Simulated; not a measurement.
# Predicting a coupling of BeCo from a short series in isotropic strain

How does one exchange coupling of BeCo follow strain? One row of the series is withheld as a test of the fit.

Program: an electronic-structure code. Level of theory: PBEsol; plane-wave spin-polarised DFT, collinear, PAW, exchange couplings from one run's states; PAW set soft_1. Results are calculated unless marked as measured.

## (1) Starting point

The structure is cubic, space group Pm-3m (No. 221). Conventional cell: a = 2.606 Å, b = 2.606 Å, c = 2.606 Å, α = 90.00°, β = 90.00°, γ = 90.00°. Nearest to Be lie 8 Co at 2.26 Å. Co has 8 Be at 2.26 Å nearest. Farther neighbours are not listed.

## (2) The reference run

The input, input.yaml:

```yaml
crystal:
  lattice:
    - [2.606, 0.0, 0.0]
    - [0.0, 2.606, 0.0]
    - [0.0, 0.0, 2.606]
  atoms:
    - { symbol: Be, position: [0.0, 0.0, 0.0] }
    - { symbol: Co, position: [0.5, 0.5, 0.5], spin: 0.4 }
magnetization:
  spin_polarized: true
kpoints:
  mp_grid: { grid: [16, 16, 16] }
  band_path:
    path:
      - [0.0, 0.0, 0.0]
      - [0.0, 0.5, 0.0]
      - [0.5, 0.5, 0.0]
      - [0.0, 0.0, 0.0]
      - [0.5, 0.5, 0.5]
      - [0.0, 0.5, 0.0]
      - [0.5, 0.5, 0.5]
    npoints: 11
hamiltonian:
  xc: pbesol
  pseudopotentials: { kind: paw, paw: { folder: soft_1 }, xc_functional: pbe }
scf:
  occupations: { method: fermi_dirac, width: 0.1 }
  lower_state_search: "off"
output:
  write_bands: true
  eigenstates:
    nscf_kmesh: { grid: [16, 16, 16] }
    top_band: c20
    exchange_couplings: { magnetic: [{ species: Co }] }
checkpoint:
  read: ground.run
```

On the command line:

```sh
> dft run input.yaml --threads 4 --pin off --max-ram 8192MiB --backend cpu --events-out ev --progress --plain --runs-dir out
```

Numbers of over 12 decimals in the logs are rounded to 6 here.

Log:

```text
[...]
--- Band table (eV; the first three rows and the last of 330) ---
  k-point 0 ↑: bands = [... 6 lower, 11.4990, 14.0649, 14.0649, 14.0649, 21.9275, 21.9275, 21.9275, 29.3855]
  k-point 1 ↑: bands = [... 6 lower, 11.5163, 14.0095, 14.0095, 14.0686, 21.4660, 22.0591, 22.0591, 29.3918]
  k-point 2 ↑: bands = [... 6 lower, 11.5661, 13.8579, 13.8579, 14.0791, 20.3801, 22.4393, 22.4393, 29.4107]
  k-point 164 ↓: bands = [... 6 lower, 10.5735, 15.1472, 15.1472, 20.9155, 20.9155, 20.9155, 21.6607, 21.6607]
[key lines of the parts left out:]
SCF converged after 2 iterations
Magnetization: 0.3552 μB (9.6776 up, 9.3224 down)
Free energy (F): -5183.999128 eV
Fermi energy:    14.310307 eV
```

Run time: 62 s. Hardware: 4 threads of Arm Neoverse V2, shared host; peak memory 0.92 GiB.

The state is ferromagnetic, the couplings are taken by the formula for constrained moments, and E = −Σ J_ij e_i·e_j over ordered pairs of unit vectors. The series follows the Co–Co pairs at 2.61 Å that are the strongest in this run. The other runs scale the cell and the atoms with it by 1 + ε, without relaxing, and converge the same order anew.

## (3) The series

| strain ε (%) | J (meV) | mean-field temperature (K) | largest moment (μB) | cheapest rotation on the mesh | gap |
| --- | --- | --- | --- | --- | --- |
| -2 | 1.207 | 63.4 | 0.29 | not negative | none |
| -1 | 1.473 | 77.7 | 0.33 | not negative | none |
| 0 | 1.684 | 88.6 | 0.38 | not negative | none |
| +1 | 1.86 | 97.0 | 0.42 | not negative | none |
| +2 | ? | ? | ? | ? | ? |
| +4 | 2.374 | 117 | 0.54 | not negative | none |

Not in the table, since the run failed, left the order or spin state, lacked empty bands or strained the cell another way: isotropic strain -4 % (J = 0.383 meV, largest moment 0.147 μB). The cheapest rotation is the lowest energy of a small turn of the moments; a negative one marks a state that is not the lowest by its couplings. Wanted: J at strain ε = +2 %.

## (4) The fit

J is a net of several terms, and no law is assured; as a first guess try a power of the distance, |J| ∝ d^(−n), a straight line of ln|J| against ln(1 + ε): ln|J| = a + b ln(1 + ε), with n = −b.

| x = ln(1 + ε) | y = ln\|J\| | x − x̄ | y − ȳ | fit |
| --- | --- | --- | --- | --- |
| -0.02020 | 0.1881 | -0.0240 | -0.328 | 0.2548 |
| -0.01005 | 0.3873 | -0.0138 | -0.129 | 0.3655 |
| 0 | 0.5212 | -0.00378 | 0.00482 | 0.4751 |
| 0.009950 | 0.6206 | 0.00617 | 0.104 | 0.5836 |
| 0.03922 | 0.8646 | 0.0354 | 0.348 | 0.9027 |

With x̄ = 0.003784 and ȳ = 0.5164, least squares gives b = Σ(x − x̄)(y − ȳ)/Σ(x − x̄)² = 10.90 and a = ȳ − b x̄ = 0.4751. At x = 0.01980 the line gives y = 0.6910, so J = 2.00 meV.

## (5) Outcome

```yaml
j_predicted_by_the_fit: 2.00 meV
j_of_the_withheld_run: 2.02 meV
mean_field_temperature_of_the_withheld_run: 104 K
largest_moment_of_the_withheld_run: 0.455 μB
its_cheapest_rotation_and_gap: not negative, none
```

**Reading.** The fit predicts 2.00 meV, and the withheld run gave 2.02 meV: a miss of 1.4 %. The line holds the rows used within 7 % of J. No exponent is read from so poor a fit.

What this leaves open: Computed site moments are counted inside spheres whose size follows the cell. Atoms were strained with the cell and not relaxed. Temperatures are mean-field values for classical spins, which lie above the model's own transition. Against total energies, removing the moments altogether costs 2.8 meV a magnetic atom in free energy at this smearing and 6.9 meV at zero width, no more than the order of the 11 meV that disordering costs in the model, so a model of fixed moments is doubtful. The cell is a database entry; whether it is the phase that this substance takes at low temperature was not checked, so the results belong to this structure alone. The program's own search for lower states was off in the run that this rests on.

[Logs and program files are shortened in this print: banners, set-up blocks, solver, clock and traceback lines can be left out without a mark of their own.]

[Logs are printed without paths, hosts, clocks, repeated set-up lines and the standing remarks that a program may print on its own settings, such as how far it seeks lower states.]

[Hosts, paths, dates, database ids (printed as entryN), source tags and the programs' standing remarks are cut or masked in the printed files.]

[Where a cell is said to come from a database of computed structures, the database is the Materials Project.]
